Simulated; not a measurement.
# InBiSe2S (model structure) sheet: optical absorption

A sheet has no bulk dielectric constant, so the results for InBiSe2S (model structure) are given per area. The structure is a model built here, which may or may not match a known phase.

Program: an electronic-structure code. Level of theory: DFT, PBE, plane-wave PAW, default files, scalar-relativistic, independent-particle optical response without local fields. Results are calculated unless marked as measured.

### Step 1. Set-up

The cell holds 5 atoms: 1 Bi, 1 In, 2 Se and 1 S. Cell: a = 4.035 Å, b = 4.035 Å, c = 36.934 Å, α = 90.0°, β = 90.0°, γ = 60.0°. The Se of the upper face replaced by S in a single layer of InBiSe3. Vacuum lies along c. The height across the vacuum is the one that the program set for its solve, not the one typed.

### Step 2. Relaxation

Spectra hang on bond lengths, so the cell is first brought to its minimum.

This step: DFT, PBE, plane-wave PAW, default files, scalar-relativistic, relaxation.

input.yaml

```yaml
crystal:
  lattice:
    - [4.03499268, 0.0, 0.0]
    - [2.01749635, 3.49440617, 0.0]
    - [0.0, 0.0, 22.70622217]
  atoms:
    - { symbol: Bi, position: [0.33333333, 0.33333333, 0.42395942] }
    - { symbol: In, position: [0.66666667, 0.66666667, 0.58838353] }
    - { symbol: Se, position: [0.0, 0.0, 0.51001879] }
    - { symbol: Se, position: [0.66666667, 0.66666667, 0.3553934] }
    - { symbol: S, position: [0.33333333, 0.33333333, 0.6446066] }
  periodic: [true, true, false]
kpoints:
  mp_grid: { grid: [8, 8, 1] }
scf:
  occupations: { method: fermi_dirac, width: 0.05 }
hamiltonian:
  xc: pbe
  pseudopotentials: { kind: paw }
output:
  forces: true
  stress: true
relax:
  f_tol: 0.02
  max_steps: 50
  cell: {}
```

On the command line:

```console
$ dft run input.yaml --threads 4 --pin off --max-ram 8192MiB --backend cpu --events-out ev --progress --plain --runs-dir out
```

Numbers of over 12 decimals in the logs are rounded to 6 here.

What it wrote:

```text
Warning: crystal.periodic: the lattice vector that does not repeat stood 0.000° off the slab's normal, 22.706 Å along it as the deck builds it. The run solves the slab on a vector along the normal, 36.934 Å long, with every atom where it was (on the deck's vector they left 16.14 Å outside them, and the widest stretch free of ions among them is 1.95 Å). A fractional position that the run reports is one of the run's ce [...]
crystal.periodic: the lattice vector that does not repeat stood 0.000° off the slab's normal, 22.706 Å along it as the deck builds it. The run solves the slab on a vector along the normal, 36.934 Å long, with every atom where it was (on the deck's vector they left 16.14 Å outside them, and the widest stretch free of ions among them is 1.95 Å). A fractional position that the run reports is one of the run's cell, which [...]
Engine: dft, aarch64-unknown-linux-gnu
Pseudopotentials: kind: paw
Pseudopotential: Bi, paw, valence charge 15, recommended cutoff 420 eV (normal), Bi.paw
Pseudopotential: In, paw, valence charge 13, recommended cutoff 420 eV (normal), In.paw
Pseudopotential: Se, paw, valence charge 16, recommended cutoff 420 eV (normal), Se.paw
Pseudopotential: S, paw, valence charge 6, recommended cutoff 420 eV (normal), S.paw
Functional definition: PBE
  parameter kappa = 0.804
  parameter beta = 0.066725
  exchange = pbe_x(kappa = kappa, mu = beta*pi^2/3)
  correlation = pbe_c(beta = beta)
Crystal: 5 atoms, lattice volume = 520.764 Å³
Basis set: ecut = 420 eV, 10215 PW (Γ), exchange–correlation on 54×54×500 points (8 copies of the dense FFT grid, shifted against one another)
Bands: 40, of which v1, the nominal top of the filled ones, is band 33 counted from 1 (32 counted from 0)
Symmetry: 6 space group operations
Space group: P3m1 (ITA 156), of the structure as read, at distance tolerance 8.0e-5 Å
k-points: 10 of 64 (time reversal used)
Non-local potential: Bi, projectors of the file, l = 0: 2, l = 1: 2, l = 2: 2, l = 3: 2
Non-local potential: In, projectors of the file, l = 0: 2, l = 1: 2, l = 2: 2, l = 3: 2
Non-local potential: Se, projectors of the file, l = 0: 2, l = 1: 2, l = 2: 3, l = 3: 1
Non-local potential: S, projectors of the file, l = 0: 2, l = 1: 2, l = 2: 2
PAW form: soft (Blöchl's): semilocal exchange-correlation on the pseudo side does not see the compensation charge
PAW one-centre angular grid: Bi, 590 points (default); XC on 64 Gauss nodes
PAW one-centre angular grid: In, 590 points (default); XC on 64 Gauss nodes
PAW one-centre angular grid: Se, 590 points (default); XC on 64 Gauss nodes
PAW one-centre angular grid: S, 110 points (default); XC on 64 Gauss nodes
Initial density: superposition of atomic densities (neutral atoms: chi_scale 0, normalization atom), corrected by the library's trained network
Initial wavefunctions: pseudopotential atomic-orbital guess
Functional: x = pbe(κ = 0.804, μ = 0.219515), c = pbe(β = 0.066725)
SCF iter   1: F=—  HF=-29836.698103 eV  |F-HF|=—  |Δ(HF+E_count)|=         —  Δρ=9.71e-4  dr2=3.25e-2  ethr=1.77e-3  ⟨swp⟩=17.9  Hψ=2697  notcnv=0  defer=2
preconditioner: auto → Resta (q_TF=auto, 1.934 Å⁻¹)  ε∞=1.7  [insulator: Δε(μ)=1.168 eV  Ē_g=11.627 eV  σ=0.050 eV  W_gap=1.00  n_scr=76 (ndim 8)  ℏωp=9.8 eV  f_vac=0.731  D(μ)=0.00/eV (n_scr^D=0)  ε∞_Penn≈1.7  vacuum switching on, ρ_ref=9.8e-3 e/Å³]
SCF iter   2: F=—  HF=-29836.715275 eV  |F-HF|=—  |Δ(HF+E_count)|=   1.72e-2  Δρ=1.60e-3  dr2=2.76e-1  ethr=4.92e-5  ⟨swp⟩=3.9  Hψ=875  notcnv=0  defer=18
SCF iter   3: F=—  HF=-29836.697504 eV  |F-HF|=—  |Δ(HF+E_count)|=   1.78e-2  Δρ=4.49e-4  dr2=1.44e-2  ethr=4.92e-5  ⟨swp⟩=3.1  Hψ=510  notcnv=0  defer=18
SCF iter   4: F=—  HF=-29836.696730 eV  |F-HF|=—  |Δ(HF+E_count)|=   7.73e-4  Δρ=2.39e-4  dr2=5.47e-4  ethr=2.18e-5  ⟨swp⟩=1.7  Hψ=489  notcnv=0  defer=18
SCF iter   5: F=—  HF=-29836.696861 eV  |F-HF|=—  |Δ(HF+E_count)|=   1.31e-4  Δρ=1.06e-4  dr2=5.30e-5  ethr=8.29e-7  ⟨swp⟩=3.7  Hψ=742  notcnv=0  defer=18
SCF iter   6: F=—  HF=-29836.696962 eV  |F-HF|=—  |Δ(HF+E_count)|=   1.01e-4  Δρ=4.41e-5  dr2=2.14e-5  ethr=8.04e-8  ⟨swp⟩=3.3  Hψ=810  notcnv=0  defer=18
SCF iter   7: F=—  HF=-29836.696963 eV  |F-HF|=—  |Δ(HF+E_count)|=   1.50e-6  Δρ=1.55e-5  dr2=1.59e-6  ethr=3.25e-8  ⟨swp⟩=3.2  Hψ=703  notcnv=0  defer=18
SCF iter   8: F=—  HF=-29836.696963 eV  |F-HF|=—  |Δ(HF+E_count)|=   1.59e-7  Δρ=5.52e-6  dr2=1.67e-7  ethr=2.41e-9  ⟨swp⟩=3.2  Hψ=862  notcnv=0  defer=18
SCF iter   9: F=-29836.696963 eV  HF=-29836.696963 eV  |F-HF|=3.81e-9  |Δ(HF+E_count)|=   1.01e-7  Δρ=1.73e-6  dr2=2.68e-8  ethr=1.52e-10  ⟨swp⟩=7.0  Hψ=1815  notcnv=0
SCF 1 converged in 9 iterations: F = -29836.696963 eV  dr2 = 2.68e-8
  greatest PAW one-centre occupation: 1.000 electrons in one spin orbital (limit 2), on the Se atom at site 3 (counted from 0), in its partial waves of l = 2
relax step   1: F+E_penalty+E_count = -29836.69696331 eV  Δ(F+E_penalty+E_count) = +0.000e0 eV  max|allowed force component| = 9.018e-1 eV/Å  Δτ_max = 0.0000 Å  P = +0.593 N/m  Ω = 520.764 Å³  fix = [c, alpha, beta]  reactions: c +0.000 N/m  (9 SCF iters, dr2 threshold 1.00e-7 eV, accepted)
Crystal: 5 atoms, lattice volume = 525.221 Å³
Basis set: ecut = 420 eV, 10287 PW (Γ), exchange–correlation on 54×54×500 points (8 copies of the dense FFT grid, shifted against one another)
Initial density: handed on by an earlier stage of this run
Initial wavefunctions: those handed on with the density
iter 1 solved again at ethr=6.43e-4 eV; its pass at ethr=3.10e-3 eV (dr2=4.24e-1 eV) is discarded
SCF iter   1: F=—  HF=-29836.743305 eV  |F-HF|=—  |Δ(HF+E_count)|=         —  Δρ=4.59e-3  dr2=4.25e-1  ethr=6.43e-4  ⟨swp⟩=1.8  Hψ=2643  notcnv=0
preconditioner: auto → Resta (q_TF=auto, 1.931 Å⁻¹)  ε∞=1.7  [insulator: Δε(μ)=1.253 eV  Ē_g=11.562 eV  σ=0.050 eV  W_gap=1.00  n_scr=76 (ndim 8)  ℏωp=9.7 eV  f_vac=0.726  D(μ)=0.00/eV (n_scr^D=0)  ε∞_Penn≈1.7  vacuum switching on, ρ_ref=9.7e-3 e/Å³]
SCF iter   2: F=—  HF=-29836.880136 eV  |F-HF|=—  |Δ(HF+E_count)|=   1.37e-1  Δρ=5.87e-3  dr2=3.27e0  ethr=6.43e-4  ⟨swp⟩=4.7  Hψ=1183  notcnv=0  defer=18  recentre
SCF iter   3: F=—  HF=-29836.706741 eV  |F-HF|=—  |Δ(HF+E_count)|=   1.73e-1  Δρ=3.44e-3  dr2=2.82e-1  ethr=6.43e-4  ⟨swp⟩=4.5  Hψ=710  notcnv=0  defer=17
SCF iter   4: F=—  HF=-29836.677977 eV  |F-HF|=—  |Δ(HF+E_count)|=   2.88e-2  Δρ=2.22e-3  dr2=2.55e-2  ethr=4.28e-4  ⟨swp⟩=2.9  Hψ=677  notcnv=0  defer=17
SCF iter   5: F=—  HF=-29836.671368 eV  |F-HF|=—  |Δ(HF+E_count)|=   6.61e-3  Δρ=6.96e-4  dr2=2.34e-3  ethr=3.86e-5  ⟨swp⟩=2.7  Hψ=633  notcnv=0  defer=17
[...]
SCF iter   4: F=—  HF=-29836.781625 eV  |F-HF|=—  |Δ(HF+E_count)|=   7.47e-3  Δρ=1.12e-3  dr2=6.03e-3  ethr=1.19e-4  ⟨swp⟩=2.5  Hψ=590  notcnv=0  defer=17
SCF iter   5: F=—  HF=-29836.780099 eV  |F-HF|=—  |Δ(HF+E_count)|=   1.53e-3  Δρ=2.40e-4  dr2=3.25e-4  ethr=9.14e-6  ⟨swp⟩=2.7  Hψ=630  notcnv=0  defer=17
SCF iter   6: F=—  HF=-29836.780088 eV  |F-HF|=—  |Δ(HF+E_count)|=   1.15e-5  Δρ=1.13e-4  dr2=4.91e-5  ethr=4.93e-7  ⟨swp⟩=3.2  Hψ=635  notcnv=0  defer=17
SCF iter   7: F=—  HF=-29836.780151 eV  |F-HF|=—  |Δ(HF+E_count)|=   6.33e-5  Δρ=3.40e-5  dr2=5.42e-6  ethr=7.45e-8  ⟨swp⟩=3.0  Hψ=797  notcnv=0  defer=17
SCF iter   8: F=—  HF=-29836.780128 eV  |F-HF|=—  |Δ(HF+E_count)|=   2.27e-5  Δρ=7.43e-6  dr2=6.11e-7  ethr=8.22e-9  ⟨swp⟩=2.9  Hψ=795  notcnv=0  defer=17
SCF iter   9: F=—  HF=-29836.780128 eV  |F-HF|=—  |Δ(HF+E_count)|=   6.25e-8  Δρ=2.12e-6  dr2=2.84e-8  ethr=9.25e-10  ⟨swp⟩=3.1  Hψ=818  notcnv=0  defer=17
SCF iter  10: F=—  HF=-29836.780128 eV  |F-HF|=—  |Δ(HF+E_count)|=   2.11e-8  Δρ=8.24e-7  dr2=3.89e-9  ethr=4.30e-11  ⟨swp⟩=3.2  Hψ=762  notcnv=0  defer=17
SCF iter  11: F=—  HF=-29836.780129 eV  |F-HF|=—  |Δ(HF+E_count)|=   4.07e-9  Δρ=1.93e-7  dr2=2.61e-10  ethr=5.90e-12  ⟨swp⟩=3.2  Hψ=723  notcnv=0  defer=17
SCF iter  12: F=—  HF=-29836.780129 eV  |F-HF|=—  |Δ(HF+E_count)|=  4.00e-10  Δρ=6.78e-8  dr2=6.63e-11  ethr=1.00e-12  ⟨swp⟩=2.9  Hψ=665  notcnv=0  defer=17
SCF iter  13: F=—  HF=-29836.780129 eV  |F-HF|=—  |Δ(HF+E_count)|=  1.53e-10  Δρ=8.87e-8  dr2=9.05e-10  ethr=1.00e-12  ⟨swp⟩=9.4  Hψ=2430  notcnv=0  recentre
SCF iter  14: F=-29836.780129 eV  HF=-29836.780129 eV  |F-HF|=9.09e-11  |Δ(HF+E_count)|=  1.27e-10  Δρ=2.90e-8  dr2=1.22e-11  ethr=1.00e-12  ⟨swp⟩=7.4  Hψ=2137  notcnv=0
SCF 3 converged in 14 iterations: F = -29836.780129 eV  dr2 = 1.22e-11
relax step   3: F+E_penalty+E_count = -29836.78012850 eV  Δ(F+E_penalty+E_count) = -8.317e-2 eV  max|allowed force component| = 4.341e-2 eV/Å  Δτ_max = 0.0952 Å  P = -0.161 N/m  Ω = 523.531 Å³  energy of the carried Pulay correction = -1.159e-4 eV  fix = [c, alpha, beta]  reactions: c -0.000 N/m  (14 SCF iters, accepted)
[...]
relax step   4: F+E_penalty+E_count = -29836.78088478 eV  Δ(F+E_penalty+E_count) = -7.563e-4 eV  max|allowed force component| = 1.140e-2 eV/Å  Δτ_max = 0.0163 Å  P = -0.068 N/m  Ω = 521.560 Å³  energy of the carried Pulay correction = -3.337e-5 eV  fix = [c, alpha, beta]  reactions: c -0.000 N/m  (7 SCF iters, dr2 threshold 1.18e-7 eV, accepted)
[...]
relax step   5: F+E_penalty+E_count = -29836.78093210 eV  Δ(F+E_penalty+E_count) = -4.732e-5 eV  max|allowed force component| = 4.791e-3 eV/Å  Δτ_max = 0.0017 Å  P = -0.012 N/m  Ω = 521.230 Å³  energy of the carried Pulay correction = -1.956e-5 eV  fix = [c, alpha, beta]  reactions: c -0.000 N/m  (7 SCF iters, dr2 threshold 4.23e-9 eV, accepted)
Initial wavefunctions: pseudopotential atomic-orbital guess (no wavefunctions were taken with the density)
iter 1 solved again at ethr=1.27e-6 eV; its pass at ethr=3.10e-3 eV (dr2=8.37e-4 eV) is discarded
SCF iter   1: F=—  HF=-29836.780927 eV  |F-HF|=—  |Δ(HF+E_count)|=         —  Δρ=2.01e-6  dr2=2.23e-8  ethr=1.27e-6  ⟨swp⟩=5.1  Hψ=3995  notcnv=0
eigensolver tolerance schedule: the retry pair's looser diagonalisation over-reported the residual by 37542.77 of it (diagonalisation noise at an unbounded share of the residual, at the tolerance the schedule requests for it); recorded, not acted on — ethr = c·dr2/N_el stays at c = 1.0e-1
preconditioner: auto → Resta (q_TF=auto, 1.933 Å⁻¹)  ε∞=1.7  [insulator: Δε(μ)=1.149 eV  Ē_g=11.652 eV  σ=0.050 eV  W_gap=1.00  n_scr=76 (ndim 8)  ℏωp=9.8 eV  f_vac=0.728  D(μ)=0.00/eV (n_scr^D=0)  ε∞_Penn≈1.7  vacuum switching on, ρ_ref=9.8e-3 e/Å³]
SCF iter   2: F=—  HF=-29836.780949 eV  |F-HF|=—  |Δ(HF+E_count)|=   2.16e-5  Δρ=1.62e-6  dr2=9.57e-8  ethr=3.38e-11  ⟨swp⟩=7.4  Hψ=1901  notcnv=0
SCF iter   3: F=—  HF=-29836.780949 eV  |F-HF|=—  |Δ(HF+E_count)|=   5.80e-9  Δρ=1.05e-6  dr2=6.03e-8  ethr=3.38e-11  ⟨swp⟩=2.6  Hψ=670  notcnv=0
SCF iter   4: F=—  HF=-29836.780949 eV  |F-HF|=—  |Δ(HF+E_count)|=   4.31e-9  Δρ=7.73e-7  dr2=3.53e-9  ethr=3.38e-11  ⟨swp⟩=1.7  Hψ=428  notcnv=0
SCF iter   5: F=—  HF=-29836.780949 eV  |F-HF|=—  |Δ(HF+E_count)|=  7.57e-10  Δρ=4.85e-7  dr2=1.81e-9  ethr=5.35e-12  ⟨swp⟩=2.8  Hψ=833  notcnv=0
SCF iter   6: F=—  HF=-29836.780949 eV  |F-HF|=—  |Δ(HF+E_count)|=  3.42e-10  Δρ=1.22e-7  dr2=1.12e-10  ethr=2.74e-12  ⟨swp⟩=2.4  Hψ=753  notcnv=0
SCF iter   7: F=—  HF=-29836.780949 eV  |F-HF|=—  |Δ(HF+E_count)|=  7.28e-12  Δρ=3.66e-8  dr2=2.13e-11  ethr=1.00e-12  ⟨swp⟩=2.2  Hψ=501  notcnv=0
SCF iter   8: F=-29836.780949 eV  HF=-29836.780949 eV  |F-HF|=8.73e-11  |Δ(HF+E_count)|=  4.73e-11  Δρ=1.26e-8  dr2=1.18e-12  ethr=1.00e-12  ⟨swp⟩=9.7  Hψ=2349  notcnv=0
SCF 6 converged in 8 iterations: F = -29836.780949 eV  dr2 = 1.18e-12
relax step   6: F+E_penalty+E_count = -29836.78094895 eV  Δ(F+E_penalty+E_count) = -1.685e-5 eV  max|allowed force component| = 4.782e-3 eV/Å  Δτ_max = 0.0000 Å  P = -0.012 N/m  Ω = 521.230 Å³  fix = [c, alpha, beta]  reactions: c -0.000 N/m  stress off target by 1.17e-2 N/m on what of the cell is left free  SCF on the basis re-selected at this cell (its energy is not comparable with the rows above)  (8 SCF iters)
basis re-selected at this cell: Δ(F+E_penalty+E_count) = -1.685e-5 eV, ΔP = +0.000 N/m vs the last step (what re-selecting the basis moved, of the pressure what is left beyond the Pulay correction that the steps carried, after the strain that the cell walked since its last selection, with what the two solves' SCF thresholds leave and, on support functions, any second-order correction that the steps lacked; it is no m [...]
SCF converged after 8 iterations
Free energy (F): -29836.780949 eV
Harris-Foulkes:  -29836.780949 eV  (|F-HF|=8.73e-11)
Internal energy: -29836.780948 eV  (E = F + TS)
E sigma→0 (E₀):  -29836.780948 eV
Entropy (-TS):   -0.000001 eV (-0.000 meV/atom)
Fermi energy:    -5.424234 eV
--- Per-component energies (eV) ---
  E_band       = -1832.571957
  E_kinetic    = 885.607311
  E_local      = -191174.437376  (includes V_loc(G=0)·N_el)
  E_nonlocal   = -232.491377
  E_hartree    = 94686.974326
  E_xc         = -670.785568
  E_vxc        = -525.417872  (∫ρ·V_xc dr)
  E_paw        = -19242.821170  (= ΣΔE_a)
  E_vpaw       = -159.779536  (= ΣTr[D̂ρ^β])
  E_aug_tail   = -0.001589  (compensation charges beyond the density's cutoff)
  E_ewald      = 85911.174496
  E_smearing   = -0.000001  (= −TS)
  E_closure    = -0.000000  (closes the sum)
  Σ components = -29836.780949   (vs F -29836.780949, Δ=0.00e0)
--- Forces (eV/Å), atoms counted from 1 ---
  atom   1  Bi     0.00000000    -0.00000000    -0.00478188
  atom   2  In     0.00000000    -0.00000000     0.00140434
  atom   3  Se    -0.00000000    -0.00000000    -0.00288111
  atom   4  Se    -0.00000000     0.00000000     0.00449015
  atom   5  S     -0.00000000     0.00000000     0.00176921
  max |Σ_I F_I| component: 7.13e-7 eV/Å
--- 2D stress c σ (N/m, compression-positive) ---
       -0.011729       0.000000       0.000000
        0.000000      -0.011729      -0.000000
        0.000000      -0.000000      -0.000000
  P = ½ c Tr σ = -0.0117 N/m
--- Relaxed structure (5 steps of the walk, 4 accepted, 1 SCFs on fresh bases) ---
  F+E_penalty+E_count = -29836.78094895 eV   max|allowed force component| = 4.782e-3 eV/Å   (the final SCF, on the basis selected at the relaxed cell)
  cell:  # Å, volume = 521.2303 Å³
    - [4.036798, -5.776086037425131e-9, 0]
    - [2.018399, 3.495970, 0]
    - [0, 0, 36.933878]
  atoms:
    - { symbol: Bi, position: [0.333333, 0.333333, 0.260065] }
    - { symbol: In, position: [0.666667, 0.666667, 0.364475] }
    - { symbol: Se, position: [1.2245307836589129e-18, 0, 0.314754] }
    - { symbol: Se, position: [0.666667, 0.666667, 0.215882] }
    - { symbol: S, position: [0.333333, 0.333333, 0.395522] }
```

Run time: 28 s. Hardware: 4 threads of Arm Neoverse V2, shared host; peak memory 0.9 GiB; 1.8 min of CPU time.

With the open boundary the program solves in a cell lengthened to 36.9 Å along the normal; volumes below are of that cell.

The steps of the relaxation:

```
step  energy less that of the first step (eV)  largest force component (eV/Å)  volume (Å³)
   1                                   0.0000                          0.9018       520.76
   2                                   0.0257                          0.7857       525.22
   3                                  -0.0832                          0.0434       523.53
   4                                  -0.0839                          0.0114       521.56
   5                                  -0.0840                          0.0048       521.23
  6*                                  -0.0840                          0.0048       521.23
```

Relaxation steps marked * repeat the geometry before them on a plane-wave basis chosen anew for their cell, so energy and pressure can jump there. Relaxation step 2 was tried and not accepted.

Forces are held to the 6 operations that the run works with; a distortion that breaks them can't arise in this run.

```
cell as run  before  after  change
      a (Å)   4.035  4.037  +0.0 %
      b (Å)   4.035  4.037  +0.0 %
```

The atoms that moved most (Å, along periodic axes as changes of fractional coordinates times the final cell, across vacuum about the mean position):

```
atom     dx     dy      dz  length
 In2  0.000  0.000   0.102   0.102
 Se4  0.000  0.000  -0.096   0.096
 Se3  0.000  0.000   0.045   0.045
  S5  0.000  0.000  -0.028   0.028
 Bi1  0.000  0.000  -0.021   0.021
```

Final coordinates:

```xyz
5
Lattice="4.0368 0.0000 0.0000 2.0184 3.4960 0.0000 0.0000 0.0000 36.9339" Properties=species:S:1:pos:R:3
Bi    2.0184    1.1653    9.6052
In    4.0368    2.3306   13.4615
Se    0.0000    0.0000   11.6251
Se    4.0368    2.3306    7.9733
S     2.0184    1.1653   14.6082
```

The relaxation ends with a largest force component of 0.0048 eV/Å.

[end of part 1 of 3]

[Logs are printed without paths, hosts, clocks, repeated set-up lines and the standing remarks that a program may print on its own settings, such as how far it seeks lower states.]

[Hosts, paths, dates, database ids (printed as entryN), source tags and the programs' standing remarks are cut or masked in the printed files.]
